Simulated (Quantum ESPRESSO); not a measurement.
# Magnetic pressure and volume shift between unpolarised and ferromagnetic FePt

Tetragonal FePt with space group P4/mmm is the ordered phase used in magnetic recording films, which may be heated through the Curie temperature while data are written. Its volume depends on its magnetic state. We ask how hard ferromagnetism pushes the lattice outwards, and how far the equilibrium volume moves from that of a hypothetical state without any spin polarisation.

## The magnetic force on the volume

Let $V=xv$ be the volume per atom, with $v$ its value at $x=1$. We write the energies per atom of the ferromagnetic state F and the unpolarised state N as

$$E_F(x)=E_N(x)+\Delta E(x).$$

Since $dV=v\,dx$, the magnetic part of the pressure is

$$P_{mag}=-\frac{d\Delta E}{dV}=-\frac{\Delta E'}{v}.$$

The sign of $\Delta E'$ follows from a simple band model. At a prescribed moment $m$,

$$\Delta E(m,x)=K(m,x)-\frac{I}{4}m^2,$$

where $K$ is the band energy spent in moving electrons from one spin to the other. The exchange parameter $I$ is nearly atomic, and we take it as independent of volume. Along the equilibrium moment $m(x)$,

$$\frac{d\Delta E}{dx}=\frac{\partial K}{\partial x}\bigg|_m+\frac{\partial \Delta E}{\partial m}\frac{dm}{dx}=\frac{\partial K}{\partial x}\bigg|_m,$$

because $\partial\Delta E/\partial m=0$ at equilibrium. Expansion narrows the bands, $K$ falls, and the force points outwards. The moment also grows, but this growth adds nothing to the force at first order.

## The shift of the minimum

Near its minimum $x_N$ the unpolarised curve is taken as a parabola, $E_N=\text{const}+\tfrac12C_N(x-x_N)^2$. Expanding $\Delta E$ to second order about $x_N$ and setting $E_F'=0$ gives

$$C_N(x-x_N)+\Delta E'(x_N)+\Delta E''(x-x_N)=0,$$

$$x_F-x_N=-\frac{\Delta E'(x_N)}{C_F},\qquad C_F=C_N+\Delta E''.$$

If $\Delta E''$ is neglected, the slope is the same everywhere and the shift becomes $\delta_1=-\Delta E'/C_N$.

For three points spaced by $h$ about $x_2$, let $u=x-x_2$ and $E=E_2+au+\tfrac12Cu^2$. Subtracting and adding the outer energies gives

$$a=\frac{E_3-E_1}{2h},\qquad C=\frac{E_3-2E_2+E_1}{h^2},$$

and the minimum lies at $x_2-a/C$.

## The worked example

The energies come from density-functional calculations with the PBE functional. The starting structure of one or more of the runs was taken from the Crystallography Open Database. The ratio $c/a$ is held fixed.

| quantity | symbol | value | unit | origin |
| --- | --- | --- | --- | --- |
| step of x | $h$ | 0.04 | – | set in the calculation |
| middle value of x | $x_2$ | 0.96 | – | set in the calculation |
| volume per atom at x = 1 | $v$ | 13.8 | Å³ | from the cell |

Constants: 160.22 GPa per eV/Å³.

Energies per atom (common zero) and largest site moment against the scale factor x of the volume (computed: Quantum ESPRESSO, PBE, smearing 0.05 eV, collinear, positions scaled with the cell):

| x | E unpolarised (meV) | E ferromagnetic (meV) | moment, ferromagnetic (μB) |
| --- | --- | --- | --- |
| 0.9200 | 372.5 | 98.99 | 2.878 |
| 0.9600 | 369.2 | 29.75 | 2.950 |
| 1.000 | 400.4 | 0 | 3.013 |

The unpolarised curve has the curvature

$$C_N=\frac{400.4-2\times369.2+372.5}{0.04000^2}=\frac{34.50}{0.04000^2}=21560\ \text{meV}.$$

This is a small difference of large energies: an error of 1 meV in the middle energy would change it by about 6%. The minimum is at

$$x_N=0.9600-\frac{400.4-372.5}{2\times0.04000\times21560}=0.943824.$$

The slope of the energy difference, centred on $x_2$, is

$$\Delta E'=\frac{(0-400.4)-(98.99-372.5)}{2\times0.04000}=\frac{-126.9}{0.08000}=-1586\ \text{meV}.$$

With meV converted to eV, the magnetic pressure at $x_2$ is

$$P_{mag}=\frac{1586\times10^{-3}\ \text{eV}}{13.80\ \text{Å}^3}\times160.22\ \frac{\text{GPa}}{\text{eV/Å}^3}=18.4\ \text{GPa}.$$

The ferromagnetic curvature is

$$C_F=\frac{0-2\times29.75+98.99}{0.04000^2}=\frac{39.49}{0.04000^2}=24680\ \text{meV}.$$

The linear estimate of the shift, in per cent of the volume at $x=1$, is

$$\delta_1=\frac{1586}{21560}\times100\%=7.36\%.$$

The distance between the minima of the two parabolas is

$$\delta_2=\left(0.9600+\frac{98.99}{2\times0.04000\times24680}-0.943824\right)\times100\%=6.63\%.$$

The growth of the moment can be set beside that of the energy gain:

$$\frac{d\ln m^2}{dx}\simeq\frac{2\ln(3.013/2.878)}{2\times0.04000}=1.15.$$

Over the whole interval $m^2$ therefore rises by about 10%, while the energy gain rises by nearly half, from 273.5 to 400.4 meV. A gain simply proportional to $m^2$ would miss most of the force, as the argument at fixed moment leads us to expect.

| step | symbol | value | unit |
| --- | --- | --- | --- |
| curvature of the unpolarised curve | $C_N$ | 21560 | meV |
| its minimum | $x_N$ | 0.943824 | – |
| slope of the energy difference | $\Delta E'$ | −1586 | meV |
| magnetic pressure | $P_{mag}$ | 18.4 | GPa |
| curvature of the ferromagnetic curve at the same points | $C_F$ | 24680 | meV |
| shift of the minimum with the unpolarised curvature, in per cent of x | $\delta_1$ | 7.36 | % |
| shift as the minimum of the ferromagnetic parabola less x_N | $\delta_2$ | 6.63 | % |
| growth of the squared moment, d ln m²/dx | $d\ln m^2/dx$ | 1.15 | – |

## How good are the parabolas?

The reference takes the minima of cubic fits to five computed points on each curve. Three of the five are the points used here, so it tests the three-point treatment and not the functional.

| quantity | this estimate | held against | unit | estimate less reference |
| --- | --- | --- | --- | --- |
| shift of the minimum, linear response of the other state's lattice | 7.36 | 7.44 (a) | % | −0.080 (−1.1 %) |
| shift of the minimum, ferromagnetic parabola | 6.63 | 7.44 (a) | % | −0.810 (−10.9 %) |

(a) Full calculation: Quantum ESPRESSO, PBE, smearing 0.05 eV, minima of cubic fits to all 5 computed points of both curves.

The two-parabola result is 0.81 percentage points too low. Its ferromagnetic minimum, near $x=1.01$, lies outside the three points, where the real curve has softened. The size of this effect can be argued from the cubic term. A curve with third derivative $T$ differs from its three-point parabola by $T(u^3-h^2u)/6$, which moves the minimum by about

$$\Delta x\simeq-\frac{T}{6C}(3u^2-h^2).$$

The bulk modulus is $B=xE''/v$, and $dP/dx=-E''/v$. Its pressure derivative is therefore $B'=-1-xE'''/E''$, so that $T/C\simeq-(B'+1)$ near $x=1$. For metals $B'$ is roughly 5, which leaves $\Delta x\simeq3u^2-h^2$. The ferromagnetic minimum, at $u\simeq0.05$, moves outwards by about 0.6 percentage points; the unpolarised one, at $u\simeq-0.016$, moves inwards by about 0.1. The five-point fits bear this out: nearly all of the miss comes from the ferromagnetic minimum, which they place further out.

The linear estimate agrees with the reference through a cancellation. It has the same anharmonic defect, but its neglect of $\Delta E''$ raises the shift by more than its use of the weaker slope at $x_2$ lowers it. The net result lies 0.73 percentage points above the two-parabola value, $\delta_1-\delta_2$. The better agreement does not make it the better model.

Both atoms sit on sites fixed by symmetry, so $c/a$ is the only structural freedom left out. Relaxing it would soften both curves and could alter the shift.

## Use in an experiment

In this calculation the ferromagnetic state has a volume 7 to 8% larger than the unpolarised one, or about 2.5% in each cell edge. A structure relaxed without spin polarisation would be too small by about that amount.

The pressure also has a direct experimental meaning. At $x_N$ the unpolarised lattice exerts no force, so $-\Delta E'(x_N)/v$ is the external pressure that would hold the ferromagnet at the unpolarised volume. The slope there is some 3% steeper than at $x_2$, which gives about 19 GPa. It does not destroy the moments: even at $x=0.92$ the ferromagnetic solution keeps 2.878 μB on its largest site. Whether the moments stay parallel is another question. We also computed one antiferromagnetic arrangement, which is not in the table. It lies above the ferromagnet at $x=0.96$ and $x=1$, but slightly below it at $x=0.92$, with moments nearly as large. In this calculation the ferromagnet therefore gives way to another order before $x=0.92$ is reached. Interpolation puts the change somewhat above 19 GPa, but the two energies are so close that the pressure of the change is uncertain.

For choosing how far a diamond-anvil diffraction experiment must compress the lattice, an error of 10%, or 2 GPa, is harmless. It is not harmless for deciding whether the sample is still ferromagnetic at the upper end of the range; that needs a separate measurement of the magnetic order. A test of the calculation should keep to pressures where ferromagnetism has been confirmed. It should also compare relative compressions, because an error of 1% in the absolute volume, common for PBE, corresponds to 2 to 3 GPa.

For a film heated through its Curie temperature, the computed shift must not be used as the expected contraction. Local moments survive above the ordering temperature, and the observed volume change is much smaller. Matching a film to its substrate needs the strain to a fraction of a per cent, which requires measured thermal expansion or a calculation with disordered moments.

Measured cost of this study's runs, whether or not they are used above (Quantum ESPRESSO's pw.x, SCF, FePt, cutoff 544.2 eV), all on 2 MPI ranks of Intel Xeon 6975P-C (Granite Rapids), shared host:

| level | atoms | k-mesh | runs | wall time |
| --- | --- | --- | --- | --- |
| PBE, spin-polarised | 2 | 10×10×10 | 5 | 24 to 28 s each |
| PBE, spin-polarised | 4 | 10×5×10 | 5 | 85 s to 1.9 min each |
| PBE | 2 | 10×10×10 | 5 | 12 to 15 s each |

[This study's Quantum ESPRESSO runs used version 7.5.]
